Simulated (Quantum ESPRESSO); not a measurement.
# Bands by layer and vacuum level of the (001) face of SrAlSi (slab Sr3Al4Si4), part 4 of 6

How far below the vacuum do the levels of the (001) face of SrAlSi (slab Sr3Al4Si4) lie, and where along the normal do they sit?

Quantum ESPRESSO 7.5; DFT, PBEsol, plane waves, ultrasoft GBRV pseudopotentials, scalar-relativistic.

So far. Step 2 (The crystal that the slab is cut from): The run ends at a pressure of -1.45 GPa.

## 6. Bands by layer

The bands are solved at chosen points on the fixed potential, and their plane-wave coefficients give each state's share by layer.

bands.in reads:

```
&control
  calculation = 'bands'
  prefix = 'pes'
  outdir = './tmp'
  pseudo_dir = './pp'
  verbosity = 'high'
/
&system
  ibrav = 0
  nat = 11
  ntyp = 3
  ecutwfc = 40.0
  ecutrho = 200.0
  occupations = 'smearing'
  nbnd = 39
  smearing = 'fd'
  degauss = 0.00367
/
&electrons
  conv_thr = 1.1e-08
  mixing_beta = 0.3
  electron_maxstep = 120
  mixing_mode = 'local-TF'
  diago_full_acc = .true.
/
ATOMIC_SPECIES
Al 26.9815 al_pbesol_v1.uspp.F.UPF
Si 28.0850 si_pbesol_v1.uspp.F.UPF
Sr 87.6200 sr_pbesol_v1.uspp.F.UPF
CELL_PARAMETERS angstrom
 4.249780360 0.000000000 0.000000000
 -2.124890180 3.680416030 0.000000000
 0.000000000 0.000000000 28.338487360
ATOMIC_POSITIONS crystal
Al 0.333333330 0.666666670 0.757076330
Si 0.666666670 0.333333330 0.746528960
Sr 0.000000000 0.000000000 0.670403460
Al 0.333333330 0.666666670 0.584328710
Si 0.666666670 0.333333330 0.584328710
Sr 0.000000000 0.000000000 0.500000000
Al 0.333333330 0.666666670 0.415671290
Si 0.666666670 0.333333330 0.415671290
Sr 0.000000000 0.000000000 0.329596540
Al 0.333333330 0.666666670 0.242923670
Si 0.666666670 0.333333330 0.253471040
K_POINTS crystal
38
 0.33333333 0.33333333 0.00000000 1
 0.31250000 0.31250000 0.00000000 1
 0.29166667 0.29166667 0.00000000 1
 0.27083333 0.27083333 0.00000000 1
 0.25000000 0.25000000 0.00000000 1
 0.22916667 0.22916667 0.00000000 1
 ! [... 30 more points ...]
 0.37500000 0.25000000 0.00000000 1
 0.35416667 0.29166667 0.00000000 1
```

Started as:

```
> OMP_NUM_THREADS=1 mpirun -n 8 pw.x -nk 8 -in bands.in > bands.out
```

The program printed:

```text
[banner, memory and clock lines left out]
Program PWSCF v.7.5 starts

          URL

     Atomic positions and unit cell read from directory:
     ./tmp/pes.save/

     Message from routine setup:
     using ibrav=0 with symmetry is DISCOURAGED, use correct ibrav instead

     G-vector sticks info

     bravais-lattice index     =            0
     lattice parameter (alat)  =       8.0309  a.u.
     unit-cell volume          =    2991.1395 (a.u.)^3
     number of atoms/cell      =           11
     number of atomic types    =            3
     number of electrons       =        58.00
     number of Kohn-Sham states=           39
     kinetic-energy cutoff     =      40.0000  Ry
     charge density cutoff     =     200.0000  Ry
     Exchange-correlation= SLA  PW   PSX  PSC
                           (   1   4  10   8   0   0   0)

     celldm(1)=   8.030921  celldm(2)=   0.000000  celldm(3)=   0.000000
     celldm(4)=   0.000000  celldm(5)=   0.000000  celldm(6)=   0.000000

     crystal axes: (cart. coord. in units of alat)
               a(1) = (   1.000000   0.000000   0.000000 )
               a(2) = (  -0.500000   0.866025   0.000000 )
               a(3) = (   0.000000   0.000000   6.668224 )

     reciprocal axes: (cart. coord. in units 2 pi/alat)
               b(1) = (  1.000000  0.577351 -0.000000 )
               b(2) = (  0.000000  1.154701  0.000000 )
               b(3) = (  0.000000 -0.000000  0.149965 )

     PseudoPot. # 1 for Al read from file:
     ./pp/al_pbesol_v1.uspp.F.UPF
     Pseudo is Ultrasoft + core correction, Zval =  3.0
     Generated by new atomic code, or converted to UPF format
     Using radial grid of  893 points,  3 beta functions with:
                l(1) =   0
                l(2) =   1
                l(3) =   2
     Q(r) pseudized with  8 coefficients,  rinner =    0.900   0.900   0.900
                                                       0.900   0.900

     PseudoPot. # 2 for Si read from file:
     ./pp/si_pbesol_v1.uspp.F.UPF
     Pseudo is Ultrasoft + core correction, Zval =  4.0
     Generated by new atomic code, or converted to UPF format
     Using radial grid of  899 points,  6 beta functions with:
                l(1) =   0
                l(2) =   0
                l(3) =   1
                l(4) =   1
                l(5) =   2
                l(6) =   2
     Q(r) pseudized with  8 coefficients,  rinner =    0.900   0.900   0.900
                                                       0.900   0.900

     PseudoPot. # 3 for Sr read from file:
     ./pp/sr_pbesol_v1.uspp.F.UPF
     Pseudo is Ultrasoft + core correction, Zval = 10.0
     Generated by new atomic code, or converted to UPF format
     Using radial grid of  883 points,  6 beta functions with:
                l(1) =   0
                l(2) =   0
                l(3) =   1
                l(4) =   1
                l(5) =   2
                l(6) =   2
     Q(r) pseudized with  6 coefficients,  rinner =    1.400   1.400   1.400
                                                       1.400   1.400

     atomic species   valence    mass     pseudopotential
     Al                3.00    26.98150     Al( 1.00)
     Si                4.00    28.08500     Si( 1.00)
     Sr               10.00    87.62000     Sr( 1.00)

     12 Sym. Ops. (no inversion) found

                                    s                        frac. trans.

      isym =  1     identity

 cryst.   s( 1) = (     1          0          0      )
                  (     0          1          0      )
                  (     0          0          1      )

 cart.    s( 1) = (  1.0000000  0.0000000  0.0000000 )
                  (  0.0000000  1.0000000  0.0000000 )
                  (  0.0000000  0.0000000  1.0000000 )

      isym =  2     180 deg rotation - cart. axis [0,1,0]

 cryst.   s( 2) = (    -1          0          0      )
                  (     1          1          0      )
                  (     0          0         -1      )

 cart.    s( 2) = ( -1.0000000  0.0000000  0.0000000 )
                  (  0.0000000  1.0000000  0.0000000 )
                  (  0.0000000  0.0000000 -1.0000000 )

      isym =  3     120 deg rotation - cryst. axis [0,0,1]

 cryst.   s( 3) = (     0          1          0      )
                  (    -1         -1          0      )
                  (     0          0          1      )

 cart.    s( 3) = ( -0.5000000 -0.8660258  0.0000000 )
                  (  0.8660250 -0.5000000  0.0000000 )
                  (  0.0000000  0.0000000  1.0000000 )

      isym =  4     120 deg rotation - cryst. axis [0,0,-1]

 cryst.   s( 4) = (    -1         -1          0      )
                  (     1          0          0      )
                  (     0          0          1      )

 cart.    s( 4) = ( -0.5000000  0.8660258  0.0000000 )
                  ( -0.8660250 -0.5000000  0.0000000 )
                  (  0.0000000  0.0000000  1.0000000 )

      isym =  5     180 deg rotation - cryst. axis [1,-1,0]

 cryst.   s( 5) = (     0         -1          0      )
[...]
cart.    s( 5) = (  0.5000000 -0.8660258  0.0000000 )
[...]
isym =  6     180 deg rotation - cryst. axis [2,1,0]

 cryst.   s( 6) = (     1          1          0      )
[...]
cart.    s( 6) = (  0.5000000  0.8660258  0.0000000 )
[...]
isym =  7     inv. 180 deg rotation - cart. axis [0,0,1]

 cryst.   s( 7) = (     1          0          0      )
[...]
cart.    s( 7) = (  1.0000000  0.0000000  0.0000000 )
[...]
isym =  8     inv. 180 deg rotation - cart. axis [1,0,0]

 cryst.   s( 8) = (    -1          0          0      )
[...]
cart.    s( 8) = ( -1.0000000  0.0000000  0.0000000 )
[...]
isym =  9     inv.  60 deg rotation - cryst. axis [0,0,1]

 cryst.   s( 9) = (    -1         -1          0      )
[...]
cart.    s( 9) = ( -0.5000000  0.8660258  0.0000000 )
[...]
isym = 10     inv.  60 deg rotation - cryst. axis [0,0,-1]

 cryst.   s(10) = (     0          1          0      )
[...]
cart.    s(10) = ( -0.5000000 -0.8660258  0.0000000 )
[...]
isym = 11     inv. 180 deg rotation - cryst. axis [0,1,0]

 cryst.   s(11) = (     1          1          0      )
                  (     0         -1          0      )
                  (     0          0          1      )

 cart.    s(11) = (  0.5000000  0.8660258  0.0000000 )
                  (  0.8660250 -0.5000000  0.0000000 )
                  (  0.0000000  0.0000000  1.0000000 )

[...]
k(   13) = (   0.0833333   0.1443376   0.0000000), wk =   0.0526316
        k(   14) = (   0.0625000   0.1082532   0.0000000), wk =   0.0526316
        k(   15) = (   0.0416667   0.0721688   0.0000000), wk =   0.0526316
        k(   16) = (   0.0208333   0.0360844   0.0000000), wk =   0.0526316
[...]
cryst. coord.
[...]
k(   31) = (   0.5000000   0.0000000   0.0000000), wk =   0.0526316
        k(   32) = (   0.4791667   0.0416667   0.0000000), wk =   0.0526316
        k(   33) = (   0.4583333   0.0833333   0.0000000), wk =   0.0526316
        k(   34) = (   0.4375000   0.1250000   0.0000000), wk =   0.0526316
        k(   35) = (   0.4166667   0.1666667   0.0000000), wk =   0.0526316
        k(   36) = (   0.3958333   0.2083333   0.0000000), wk =   0.0526316
        k(   37) = (   0.3750000   0.2500000   0.0000000), wk =   0.0526316
        k(   38) = (   0.3541667   0.2916667   0.0000000), wk =   0.0526316

     Dense  grid:   142585 G-vectors     FFT dimensions: (  40,  40, 243)

     Smooth grid:   102059 G-vectors     FFT dimensions: (  36,  36, 216)

     Dynamical RAM for                 wfc:       7.60 MB

     Dynamical RAM for     wfc (w. buffer):       7.60 MB

     Dynamical RAM for           str. fact:       6.53 MB

     Dynamical RAM for           local pot:       0.00 MB

     Dynamical RAM for          nlocal pot:      31.59 MB

     Dynamical RAM for                qrad:       3.41 MB

     Dynamical RAM for          rho,v,vnew:      15.43 MB

     Dynamical RAM for           G-vectors:       8.94 MB

     Dynamical RAM for          h,s,v(r/c):       0.28 MB

     Dynamical RAM for          <psi|beta>:       0.10 MB

     Dynamical RAM for                 psi:      15.21 MB

     Dynamical RAM for                hpsi:      15.21 MB

     Dynamical RAM for                spsi:      15.21 MB

     Dynamical RAM for      wfcinit/wfcrot:      15.24 MB

     Dynamical RAM for           addusdens:      53.58 MB

     The potential is recalculated from file :
     ./tmp/pes.save/charge-density

     negative rho (up, down):  1.997E-01 0.000E+00
     Starting wfcs are   71 randomized atomic wfcs

     Band Structure Calculation
     Davidson diagonalization with overlap

     Computing kpt #:     1  of     5 on this pool

     Computing kpt #:     2  of     5 on this pool

     Computing kpt #:     3  of     5 on this pool

     Computing kpt #:     4  of     5 on this pool

     Computing kpt #:     5  of     5 on this pool

     ethr =  1.90E-11,  avg # of iterations = 70.5

     End of band structure calculation

          k = 0.3333 0.5774 0.0000 ( 12780 PWs)   bands (ev):

   -32.9896 -32.8725 -32.8725 -15.1219 -15.1064 -15.1057 -15.0021 -15.0019
   -14.9976 -14.9975 -14.9894 -14.9870  -5.3580  -5.3241  -4.6039  -4.6039
    -3.5216  -3.4732  -2.7834  -2.7834  -1.8307  -1.4848  -0.7086  -0.6777
     0.7790   1.0441   1.5446   1.8929   1.9738   2.0163   2.9472   3.0216
     4.7142   4.7671   5.2622   5.5752   5.7301   5.7609   6.1669

          k = 0.3125 0.5413 0.0000 ( 12772 PWs)   bands (ev):

   -32.9897 -32.8726 -32.8726 -15.1222 -15.1176 -15.0928 -15.0117 -15.0115
   -14.9898 -14.9874 -14.9863 -14.9862  -5.3823  -5.3508  -4.6297  -4.6297
    -3.4958  -3.4578  -2.7627  -2.7625  -1.7840  -1.4510  -0.6777  -0.6481
     0.7508   1.0157   1.5547   1.9062   1.9472   2.0043   2.9650   3.0534
     4.7069   4.7615   5.1953   5.5719   5.6330   5.8424   6.0891

          k = 0.2917 0.5052 0.0000 ( 12782 PWs)   bands (ev):

   -32.9900 -32.8729 -32.8729 -15.1257 -15.1234 -15.0794 -15.0199 -15.0197
   -14.9909 -14.9884 -14.9727 -14.9726  -5.4574  -5.4356  -4.7107  -4.7106
    -3.4088  -3.3931  -2.6856  -2.6852  -1.6611  -1.3604  -0.5934  -0.5663
     0.6571   0.9341   1.6026   1.8642   1.8792   2.0339   3.0280   3.1543
     4.5652   4.8730   5.1001   5.3835   5.6111   5.9094   6.0213

          k = 0.2708 0.4691 0.0000 ( 12804 PWs)   bands (ev):

   -32.9904 -32.8733 -32.8733 -15.1297 -15.1255 -15.0659 -15.0240 -15.0237
   -14.9929 -14.9903 -14.9591 -14.9590  -5.5770  -5.5739  -4.8406  -4.8406
    -3.2652  -3.2573  -2.5435  -2.5433  -1.4854  -1.2279  -0.4686  -0.4420
     0.5048   0.8153   1.6844   1.7482   1.7636   2.1566   3.1336   3.3187
     4.3631   5.0177   5.0673   5.1237   5.6078   5.8294   5.8599

          k = 0.2500 0.4330 0.0000 ( 12796 PWs)   bands (ev):

[...]
4.1443   4.8656   5.0492   5.1886   5.4601   5.7156   5.7473

          k = 0.2292 0.3969 0.0000 ( 12806 PWs)   bands (ev):

[...]
3.9447   4.6231   5.0706   5.2180   5.2660   5.5203   5.6735

          k = 0.2083 0.3608 0.0000 ( 12808 PWs)   bands (ev):

[...]
4.0558   4.4039   4.9861   5.0753   5.1872   5.3387   5.5821

          k = 0.1875 0.3248 0.0000 ( 12796 PWs)   bands (ev):

[...]
4.2039   4.3318   4.7992   4.9776   5.0173   5.2838   5.4328

          k = 0.1667 0.2887 0.0000 ( 12782 PWs)   bands (ev):

[...]
4.0512   4.4389   4.7854   4.7873   4.8661   5.2717   5.2817

          k = 0.1458 0.2526 0.0000 ( 12774 PWs)   bands (ev):

[...]
4.0640   4.3431   4.5909   4.7456   4.8759   5.1500   5.2055

          k = 0.1250 0.2165 0.0000 ( 12734 PWs)   bands (ev):

[...]
4.1047   4.2673   4.4206   4.6687   4.7581   5.0329   5.1901

          k = 0.1042 0.1804 0.0000 ( 12718 PWs)   bands (ev):

[...]
4.1053   4.2872   4.3005   4.6009   4.6437   4.9173   5.0888

          k = 0.0833 0.1443 0.0000 ( 12692 PWs)   bands (ev):

[...]
4.0812   4.2308   4.2826   4.5629   4.6732   4.7734   4.9568

          k = 0.0625 0.1083 0.0000 ( 12688 PWs)   bands (ev):

[...]
4.0399   4.1164   4.3228   4.4737   4.6294   4.7329   4.7753

          k = 0.0417 0.0722 0.0000 ( 12685 PWs)   bands (ev):

[...]
3.9263   4.0265   4.1228   4.2744   4.5576   4.5673   4.7547

          k = 0.0208 0.0361 0.0000 ( 12657 PWs)   bands (ev):

[...]
3.7669   3.8677   4.0371   4.1818   4.2708   4.3245   4.8268

[...]
k = 0.5000 0.2887 0.0000 ( 12802 PWs)   bands (ev):

[...]
3.1740   3.5627   3.6125   3.9585   5.5152   5.6984   5.9290

          k = 0.4792 0.3248 0.0000 ( 12798 PWs)   bands (ev):

[...]
3.2328   3.6508   3.6794   3.9176   5.5715   5.6733   5.8849

          k = 0.4583 0.3608 0.0000 ( 12776 PWs)   bands (ev):

[...]
3.3653   3.7012   3.8927   4.0094   5.6117   5.7057   5.8104

          k = 0.4375 0.3969 0.0000 ( 12804 PWs)   bands (ev):

[...]
3.5438   3.6164   4.2284   4.3893   5.5295   5.7573   5.8454

          k = 0.4167 0.4330 0.0000 ( 12800 PWs)   bands (ev):

[...]
3.8003   4.0583   4.6034   4.8498   5.4314   5.6438   5.8866

          k = 0.3958 0.4691 0.0000 ( 12792 PWs)   bands (ev):

[...]
4.1209   4.5889   4.8663   5.3202   5.3317   5.5779   5.8829

          k = 0.3750 0.5052 0.0000 ( 12780 PWs)   bands (ev):

   -32.9899 -32.8728 -32.8728 -15.1303 -15.1230 -15.0765 -15.0246 -15.0243
   -14.9905 -14.9881 -14.9698 -14.9697  -5.4275  -5.3956  -4.6754  -4.6754
    -3.4745  -3.4676  -2.7540  -2.7537  -1.6179  -1.3306  -0.5653  -0.5420
     0.7168   0.9647   1.5219   1.8466   1.9121   2.0576   2.9609   3.1129
     4.4410   4.8548   5.1061   5.2517   5.6426   5.7713   5.9134

          k = 0.3542 0.5413 0.0000 ( 12782 PWs)   bands (ev):

   -32.9897 -32.8726 -32.8726 -15.1222 -15.1186 -15.0920 -15.0128 -15.0126
   -14.9897 -14.9873 -14.9854 -14.9853  -5.3782  -5.3452  -4.6248  -4.6248
    -3.5037  -3.4691  -2.7723  -2.7720  -1.7777  -1.4468  -0.6739  -0.6449
     0.7595   1.0203   1.5430   1.8905   1.9544   2.0192   2.9557   3.0469
     4.6824   4.7595   5.2299   5.5055   5.6570   5.8292   6.1006

     XML data file, pseudopotentials, collected wavefunctions

                                        0.00s GPU  (     375 calls)
```

Elapsed: 60 s, on 8 MPI ranks of Arm Neoverse V2, shared host.

A(k,E), total over k along the path and E. Zero: Fermi level.

Ten even steps from '0' (0.0 eV⁻¹) to '9' (8.3 eV⁻¹), each cell a mean:
```
431122665684237863442000013334
001224557778898755633221132100
000233124668785344355545552000
234212442112332222012222322222
210012221222222223420222112222
111222000000000001244322332211
777410000046975300002444444567
211243213434444244324454432212
442101464798778854665556433344
002334336652114545434343541000
000353554421222342235544323000
444214455310001254320000141344
001331344001221025300000003200
233103130222222212330000000332
210143300000000000213000000012
013323000000000000032420000000
431320000000000000003224444434
444100000000000000000232234444
000000000000000000000002110000
000000000000000000000000000000
444200000000000000000023444444
441232000000000000004421101344
```
Columns: k along the path (Å⁻¹) from 0 to 2.33; rows upwards: E (eV) from -7.7 to 2.55.

A(k,E), top over k along the path and E. Zero: Fermi level.

Values in eV⁻¹, 12 rows by 16 columns, each cell a mean:
```
0.4 0.3 0.6 1.1 1.5 1.7 1.5 1.6 1.5 1.3 1.0 0.4 0.2 0.6 0.6 0.4
0.2 0.7 0.8 0.7 0.7 0.6 1.0 0.9 0.8 0.9 1.2 1.3 1.5 1.2 0.5 0.2
1.0 0.4 0.4 0.4 0.2 0.3 0.4 0.3 0.3 0.5 0.5 0.3 0.3 0.3 0.6 1.0
1.4 1.3 0.5 0.1 0.2 1.2 2.0 1.7 1.0 0.1 0.2 0.9 1.4 1.4 1.4 1.4
0.4 0.3 0.7 1.5 1.6 1.3 0.6 0.9 1.1 1.7 1.9 1.8 1.5 0.7 0.4 0.4
0.1 0.4 1.3 0.8 1.1 0.7 0.5 0.5 1.1 0.6 0.4 0.4 0.3 1.0 0.5 0.1
1.0 0.8 0.2 0.9 0.9 0.4 0.4 0.4 0.4 1.1 0.2 0.0 0.0 0.1 0.6 1.0
0.2 0.1 0.7 0.5 0.1 0.2 0.2 0.2 0.2 0.2 0.9 0.1 0.0 0.0 0.1 0.2
0.9 1.0 0.6 0.0 0.0 0.0 0.0 0.0 0.0 0.0 0.2 1.0 1.0 1.0 1.0 0.9
0.2 0.1 0.0 0.0 0.0 0.0 0.0 0.0 0.0 0.0 0.0 0.1 0.2 0.2 0.2 0.2
0.6 0.1 0.0 0.0 0.0 0.0 0.0 0.0 0.0 0.0 0.0 0.0 0.1 0.1 0.2 0.6
0.6 1.1 0.9 0.1 0.0 0.0 0.0 0.0 0.0 0.0 0.4 1.1 1.1 1.1 1.0 0.6
```
Columns: k along the path (Å⁻¹) from 0 to 2.33; rows upwards: E (eV) from -7.7 to 2.55.

A(k,E), middle over k along the path and E. Zero: Fermi level.

Values in eV⁻¹, 12 rows by 16 columns, each cell a mean:
```
0.75 0.45 0.39 0.91 1.02 1.17 0.79 1.10 1.18 0.57 0.60 0.20 0.07 0.12 0.56 0.73
0.04 0.18 0.54 0.62 0.92 1.05 1.37 1.21 0.83 0.63 0.48 0.33 0.38 0.55 0.24 0.04
0.13 0.18 0.43 0.73 0.48 0.41 0.41 0.40 0.48 0.78 0.49 0.36 0.36 0.36 0.22 0.14
1.01 0.86 0.55 0.05 0.03 0.05 0.09 0.07 0.04 0.08 0.57 0.85 0.58 0.47 0.77 0.98
0.94 0.57 0.22 0.27 0.39 0.79 1.05 0.96 0.64 0.37 0.26 0.41 1.00 1.09 1.01 0.95
0.06 0.39 0.67 0.56 0.53 0.54 0.22 0.33 0.46 0.57 0.93 1.13 0.89 0.42 0.11 0.06
0.06 0.15 0.53 0.68 0.88 0.28 0.22 0.23 0.52 0.75 0.37 0.05 0.05 0.38 0.26 0.06
0.44 0.37 0.06 0.40 0.32 0.52 0.46 0.50 0.48 0.40 0.14 0.01 0.01 0.02 0.25 0.43
0.03 0.04 0.46 0.15 0.01 0.01 0.02 0.02 0.01 0.04 0.41 0.11 0.04 0.03 0.02 0.03
0.52 0.51 0.08 0.01 0.00 0.00 0.00 0.00 0.00 0.01 0.03 0.43 0.49 0.47 0.52 0.52
0.03 0.02 0.01 0.00 0.00 0.00 0.00 0.00 0.00 0.00 0.00 0.01 0.05 0.04 0.03 0.03
0.46 0.13 0.01 0.00 0.00 0.00 0.00 0.00 0.00 0.00 0.00 0.01 0.04 0.06 0.26 0.47
```
Columns: k along the path (Å⁻¹) from 0 to 2.33; rows upwards: E (eV) from -7.7 to 2.55.

Peaks of A(k,E) at the labelled points: for each region the eleven nearest the zero at most, each over 6 % of that point's highest, and the highest may be left out; weight and spread sum the levels within three half widths or 0.3 eV, so near peaks share levels. Peaks of the spectral function, the first 40 of 91 rows:

```tsv
point	weight on	E (eV)	A (1/eV)	weight near the peak	rms spread of levels (eV)
K	total	-2.96	11.7	2	0.015
K	total	-1.48	6.549	2	0.133
K	total	-1.22	6.718	2	0.133
K	total	-0.72	6.768	1	0
K	total	-0.36	9.488	3	0.051
K	total	-0.28	12.25	3	0.051
K	total	0.7	8.498	2	0.037
K	total	0.74	8.567	2	0.037
K	total	2.48	10.07	2	0.026
K	top	-2.96	5.464	0.938	0.015
K	top	-1.48	0.841	0.288	0.131
K	top	-1.22	1.108	0.288	0.131
K	top	-0.72	0.989	0.136	0
K	top	-0.28	5.298	1.128	0.043
K	top	0.7	3.938	0.929	0.037
K	top	0.74	3.954	0.929	0.037
K	top	2.48	1.973	0.383	0.026
K	middle	-3.76	1.023	0.159	0
K	middle	-1.48	2.972	0.824	0.132
K	middle	-1.22	2.452	0.824	0.132
K	middle	-0.72	3.305	0.506	0
K	middle	-0.38	2.412	0.433	0.041
K	middle	0.7	0.374	0.085	0.037
K	middle	0.74	0.385	0.085	0.037
K	middle	2.46	3.865	0.755	0.026
Γ	total	-2.16	6.487	1	0
Γ	total	-1.58	6.721	1	0
Γ	total	-1.22	13.8	4	0.083
Γ	total	-1.06	13.98	4	0.083
Γ	total	-0.4	25.48	4	0.004
Γ	total	0.36	6.645	1	0
Γ	total	1.04	8.172	2	0.048
Γ	total	1.12	8.373	2	0.048
Γ	total	1.46	14.7	3	0.041
Γ	total	1.88	16.69	4	0.058
Γ	total	2.54	6.522	1	0
Γ	top	-2.16	2.559	0.399	0
Γ	top	-1.58	2.019	0.314	0
Γ	top	-1.06	0.749	0.168	0.082
Γ	top	-0.4	12.26	1.936	0.004
```

States with weight above 0.08 nearest the zero at K of the zone, within the window kept, -8.0 to 2.6 eV (levels that the program groups as degenerate share a row):

```tsv
E (eV)	weight, total	weight, top	weight, middle
-1.49	1.00	0.12	0.46
-1.22	1.00	0.16	0.36
-0.72	1.00	0.14	0.51
-0.37	1.00	0.20	0.36
-0.29	1.00	0.47	0.03
-0.25	1.00	0.46	0.04
0.68	1.00	0.47	0.04
0.76	1.00	0.46	0.04
2.45	1.00	0.16	0.43
2.50	1.00	0.23	0.33
```

States with weight above 0.08 nearest the zero at Γ of the zone, within the window kept, -8.0 to 2.6 eV (levels that the program groups as degenerate share a row):

```tsv
E (eV)	weight, total	weight, top	weight, middle
-1.57	1.00	0.31	0.19
-1.23	2.00	0.07	0.48
-1.06	2.00	0.10	0.34
-0.40	2.00	0.98	0.02
-0.39	2.00	0.96	0.02
0.36	1.00	0.25	0.32
1.03	1.00	0.08	0.35
1.12	1.00	0.17	0.20
1.45	2.00	0.16	0.66
1.54	1.00	0.32	0.13
```

States with weight above 0.08 nearest the zero at M of the zone, within the window kept, -8.0 to 2.6 eV (levels that the program groups as degenerate share a row):

```tsv
E (eV)	weight, total	weight, top	weight, middle
-1.50	1.00	0.49	0.01
-1.01	1.00	0.21	0.41
-0.74	1.00	0.45	0.05
-0.64	1.00	0.32	0.21
-0.33	1.00	0.25	0.18
-0.20	1.00	0.39	0.07
0.42	1.00	0.12	0.27
0.91	1.00	0.34	0.14
1.30	1.00	0.37	0.07
1.35	1.00	0.47	0.04
```

(Part 4 of 6 ends here.)

[Logs are printed without paths, hosts, clocks, repeated set-up lines and the standing remarks that a program may print on its own settings, such as how far it seeks lower states.]

[Hosts, paths, dates, database ids (printed as entryN), source tags and the programs' standing remarks are cut or masked in the printed files.]

[Maps of the electrostatic potential energy from the unnamed code leave out the sawtooth potential of an applied field or a dipole correction, so their vacuum need not be flat; work functions include it.]
